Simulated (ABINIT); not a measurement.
# WS2 (Tungstenite): G0W0 with ABINIT, start to end, part 3 of 3

How does a plane-wave GW calculation on WS2 (Tungstenite) run from the first input to the gap?

ABINIT 10.8.3; LDA and many-body steps on it, plane waves. Known limits of the many-body steps: not at the basis limit; no spin-orbit coupling.

So far. Step 4 (Empty states on the mesh, 4×4×4 mesh, 68 bands): On this mesh the gap is 1.296 eV. The earlier step found 1.096 eV, so this mesh misses an edge. Step 5 (Screening, 4×4×4 mesh, 62 bands, screening to 106.1 eV): Local fields lower ε∞ by 13 %.

## Step 6: Self-energy, 4×4×4 mesh, 62 bands, screening to 106.1 eV

The self-energy is evaluated for the states that the input lists, and the levels follow from it, in one-shot runs by the linearised quasiparticle equation.

This step: G0W0 on LDA, plane waves, norm-conserving pseudopotentials.

Input file run.abi:

```
acell 3*1.0 Angstrom
rprim 
  1.579000000014 0.911636075086 6.163333333296
  -1.579000000014 0.911636075086 6.163333333296
  0.000000000000 -1.823272150090 6.163333333308
ntypat 2
znucl 74 16
natom 3
typat 1 2 2
xred 
  0.000000000000 0.000000000000 0.000000000000
  0.249700000000 0.249700000000 0.249700000000
  0.419000000000 0.419000000000 0.419000000000
pp_dirpath "pseudos"
pseudos "W.upf, S.upf"
ecut 29
ngkpt 4 4 4
nshiftk 1
shiftk 0 0 0
kptopt 1
chksymbreak 0
istwfk *1
occopt 1
irdwfk 1
optdriver 4
nband 62
gwcalctyp 0
ecutsigx 29
symsigma 1
nkptgw 3
kptgw 
  0.5000000000 0.5000000000 0.5000000000
  0.2500000000 0.0000000000 0.0000000000
  0.0000000000 0.0000000000 0.0000000000
bdgw 
  11 15
  12 15
  12 15
ecuteps 3.9
irdscr 1
ppmodel 1
indata_prefix "in"
outdata_prefix "out"
tmpdata_prefix "tmp"
```

Started as:

```sh
OMP_NUM_THREADS=1 mpirun -n 8 abinit run.abi > log
```

Numbers of over 12 decimals in the logs are rounded to 6 here.

Output:

```text
.Version 10.8.3 of ABINIT. v10.8.2 released Aug 2026.

 Symmetries : space group R3 m (#160); Bravais hR (rhombohedral)
[... echo of the input left out ...]
== DATASET  1 ==================================================================
-   mpi_nproc: 8, omp_nthreads: 1 (-1 if OMP is not activated)

--- !DatasetInfo
iteration_state: {dtset: 1, }
dimensions: {natom: 3, nkpt: 13, mband: 62, nsppol: 1, nspinor: 1, nspden: 1, mpw: 2699, }
cutoff_energies: {ecut:  29.0, pawecutdg:  -1.0, }
electrons: {nelect:   2.60000000E+01, charge:   0.00000000E+00, occopt:   1.00000000E+00, tsmear:   1.00000000E-02, }

 SIGMA: Calculation of the GW corrections

 Based on a program developped by R.W. Godby, V. Olevano, G. Onida, and L. Reining.
 Incorporated in ABINIT by V. Olevano, G.-M. Rignanese, and M. Torrent.
.Using double precision arithmetic ; gwpc =  8

[... cell and pseudopotentials left out ...]
--------------------------------------------------------------------------------

 ==== K-mesh for the wavefunctions ====
 Number of points in the irreducible wedge :    13
[... list of points left out ...]
 Together with  6 symmetry operations and time-reversal symmetry
 yields    64 points in the full Brillouin Zone.

 ==== Q-mesh for screening function ====
 Number of points in the irreducible wedge :    13
[... list of points left out ...]
 Together with  6 symmetry operations and time-reversal symmetry
 yields    64 points in the full Brillouin Zone.

 vcoul_init : cutoff-mode = AUXILIARY_FUNCTION
 q-points for optical limit:   1
     1)      0.000010    0.000020    0.000030
 setmesh: FFT mesh size selected  =    60x   60x   60
          total number of points  =       216000

 Number of electrons calculated from density =   26.0000; Expected =   26.0000
 average of density, n =  0.072378
 r_s =    1.4886
 omega_plasma =   25.9513 [eV]

 === KS Band Gaps ===
  >>>> For spin  1
   Minimum direct gap =   2.2809 [eV], located at k-point      :   0.5000  0.5000  0.5000
   Fundamental gap    =   1.2960 [eV], Top of valence bands at :   0.5000  0.5000  0.5000
                                       Bottom of conduction at :   0.2500  0.0000  0.0000
 SIGMA fundamental parameters:
 PLASMON POLE MODEL  1
 number of plane-waves for SigmaX                 2699
 number of plane-waves for SigmaC and W            137
 number of plane-waves for wavefunctions          2699
 number of bands                                    62
 number of independent spin polarizations            1
 number of spinorial components                      1
 number of k-points in IBZ                          13
 number of q-points in IBZ                          13
 number of symmetry operations                       6
 number of k-points in BZ                           64
 number of q-points in BZ                           64
 number of frequencies for dSigma/dE                 9
 frequency step for dSigma/dE [eV]                0.25
 number of omega for Sigma on real axis              0
 max omega for Sigma on real axis  [eV]           0.00
 zcut for avoiding poles [eV]                     0.10

 EPSILON^-1 parameters (SCR file):
 dimension of the eps^-1 matrix on file            137
 dimension of the eps^-1 matrix used               137
 number of plane-waves for wavefunctions          2699
 number of bands                                    62
 number of q-points in IBZ                          13
 number of frequencies                               2
 number of real frequencies                          1
 number of imag frequencies                          1

 matrix elements of self-energy operator (all in [eV])

 Perturbative Calculation

--- !SelfEnergy_ee
iteration_state: {dtset: 1, }
kpoint     : [   0.500,    0.500,    0.500, ]
spin       : 1
KS_gap     :    2.281
QP_gap     :    2.833
Delta_QP_KS:    0.552
data: !SigmaeeData |
     Band     E0 <VxcDFT>   SigX SigC(E0)      Z dSigC/dE  Sig(E)    E-E0       E
       11   7.055 -15.514 -17.620   2.180   0.786  -0.273 -15.456   0.059   7.113
       12   7.055 -15.514 -17.620   2.180   0.786  -0.273 -15.456   0.059   7.113
       13   9.318 -15.611 -16.370   1.081   0.788  -0.268 -15.357   0.253   9.572
       14  11.599 -15.140 -10.508  -3.609   0.788  -0.269 -14.335   0.805  12.405
       15  11.599 -15.140 -10.508  -3.609   0.788  -0.269 -14.335   0.805  12.405

--- !SelfEnergy_ee
iteration_state: {dtset: 1, }
kpoint     : [   0.250,    0.000,    0.000, ]
spin       : 1
KS_gap     :    2.911
QP_gap     :    3.606
Delta_QP_KS:    0.695
data: !SigmaeeData |
     Band     E0 <VxcDFT>   SigX SigC(E0)      Z dSigC/dE  Sig(E)    E-E0       E
       12   7.406 -13.781 -16.480   2.347   0.784  -0.276 -14.057  -0.276   7.129
       13   7.703 -14.735 -16.447   1.846   0.787  -0.270 -14.629   0.106   7.809
       14  10.614 -14.540 -10.195  -3.339   0.796  -0.256 -13.739   0.800  11.415
       15  11.311 -15.701 -11.082  -3.496   0.787  -0.270 -14.818   0.883  12.195

--- !SelfEnergy_ee
iteration_state: {dtset: 1, }
kpoint     : [   0.000,    0.000,    0.000, ]
spin       : 1
KS_gap     :    3.409
QP_gap     :    4.114
Delta_QP_KS:    0.705
data: !SigmaeeData |
     Band     E0 <VxcDFT>   SigX SigC(E0)      Z dSigC/dE  Sig(E)    E-E0       E
       12   7.773 -13.759 -16.448   2.292   0.785  -0.274 -14.071  -0.312   7.461
       13   8.075 -14.403 -15.808   1.552   0.791  -0.265 -14.287   0.116   8.190
       14  11.483 -15.059 -10.435  -3.585   0.790  -0.266 -14.238   0.821  12.304
       15  11.483 -15.059 -10.435  -3.585   0.790  -0.266 -14.238   0.821  12.304

== END DATASET(S) ==============================================================
================================================================================

 -outvars: echo values of variables after computation  --------
           etotal      0.0000000000E+00
            nband          62
             nkpt          13
          spgroup         160
 [... the other variables as echoed above ...]

 Calculation completed.
```

Run time: 7.1 s. Hardware: 8 MPI ranks of Arm Neoverse V2, shared host; peak memory 2.2 GiB; 56 s of CPU time.

This step gave:

- G0W0 gap on the points computed: 1.843 eV
- starting gap on the mesh: 1.296 eV
- k of the valence top: 0.5, 0.5, 0.5
- k of the conduction bottom: 0.25, 0, 0
- Z at the valence top: 0.788
- Z at the conduction bottom: 0.796
- least direct G0W0 gap on the computed points: 2.833 eV

The gap on the mesh goes from 1.30 eV to 1.84 eV, a correction of +0.55 eV. The start differs from the 1.10 eV found before because the two sample other k points.

Limits: finite bands, cutoff and mesh; no spin-orbit coupling. v1 is the top filled band, c1 the lowest empty one. The levels before and after the correction (eV, zero at the valence-band top of each column):

|  | conduction bottom | valence top |
| --- | --- | --- |
| Kohn-Sham | 1.30 | 0.00 |
| G0W0 | 1.84 | 0.00 |

|  | level | energy (eV) |
| --- | --- | --- |
| Kohn-Sham | (0.5 0.5 0.5) v3-v2 | -2.264 |
| Kohn-Sham | (0.5 0.5 0.5) v1 | 0.000 |
| Kohn-Sham | (0.5 0.5 0.5) c1-c2 | 2.281 |
| Kohn-Sham | (0.25 0 0) v2 | -1.913 |
| Kohn-Sham | (0.25 0 0) v1 | -1.616 |
| Kohn-Sham | (0.25 0 0) c1 | 1.296 |
| Kohn-Sham | (0.25 0 0) c2 | 1.993 |
| G0W0 | (0.5 0.5 0.5) v3-v2 | -2.459 |
| G0W0 | (0.5 0.5 0.5) v1 | 0.000 |
| G0W0 | (0.5 0.5 0.5) c1-c2 | 2.833 |
| G0W0 | (0.25 0 0) v2 | -2.443 |
| G0W0 | (0.25 0 0) v1 | -1.763 |
| G0W0 | (0.25 0 0) c1 | 1.843 |
| G0W0 | (0.25 0 0) c2 | 2.623 |

## Step 7: Where the time went

Times are wall times on 8 MPI ranks of Arm Neoverse V2, shared host, good to a factor of about two.

| step | time | share | memory (GiB) |
| --- | --- | --- | --- |
| ground state | 42 s | 35 % | 0.87 |
| bands along the symmetry lines | 16 s | 14 % | 0.64 |
| empty states on the mesh | 17 s | 15 % | 0.64 |
| screening | 35 s | 30 % | 2.8 |
| self-energy | 7.1 s | 6 % | 2.2 |

## Step 8: Results

```json
{
 "LDA gap": "0.94 eV, indirect",
 "G0W0 gap on the mesh": "1.84 eV",
 "G0W0 gap over the zone (rigid shift)": "1.49 eV",
 "GW settings": "4×4×4 mesh, 62 bands, screening to 106.1 eV, Godby-Needs plasmon pole",
 "known limits": "not at the basis limit; no spin-orbit coupling"
}
```

G0W0 moves the gap on the mesh from 1.30 eV to 1.84 eV (+0.55 eV), with Z of 0.79 and 0.80 at the edges. The mesh misses the band edges by 0.35 eV in all; a rigid shift gives 1.49 eV for the zone. Local fields lower the RPA ε∞ on this mesh from 11.99 to 10.40. Only 3 of the mesh's irreducible points were corrected, so a valley elsewhere could overtake. Bands and cutoff are finite, so the gap is not at the basis limit. The miss can reach some tenths of an eV and take either sign; the mesh is an error of its own. In the G0W0 run levels were corrected at 3 k points alone, so a gap called «on the mesh» is the least over those, and an edge elsewhere would be missed. A denser mesh or path gives a starting gap of 0.94 eV: the GW mesh misses a band edge, so its gaps are not the fundamental one. The many-body steps are scalar-relativistic: spin-orbit coupling is not in them.

[Paths, hosts, dates, memory and timing lines, banners, echoed tables and standing remarks are left out of the program output.]

[Logs are printed without paths, hosts, clocks, repeated set-up lines and the standing remarks that a program may print on its own settings, such as how far it seeks lower states.]

[Runs of the session that timed out or met a known fault of the program may be left out.]

[Hosts, paths, dates, database ids (printed as entryN), source tags and the programs' standing remarks are cut or masked in the printed files.]

[G0W0 gaps are taken among the corrected bands and points alone; a level outside them can change the order at an edge.]

[Where the unnamed code stands beside ABINIT at settings called matched, ABINIT's density can come from a denser mesh and the files from another edition; pairs whose starting gaps differed by over 0.03 eV were left out, so agreement reads better than it is.]
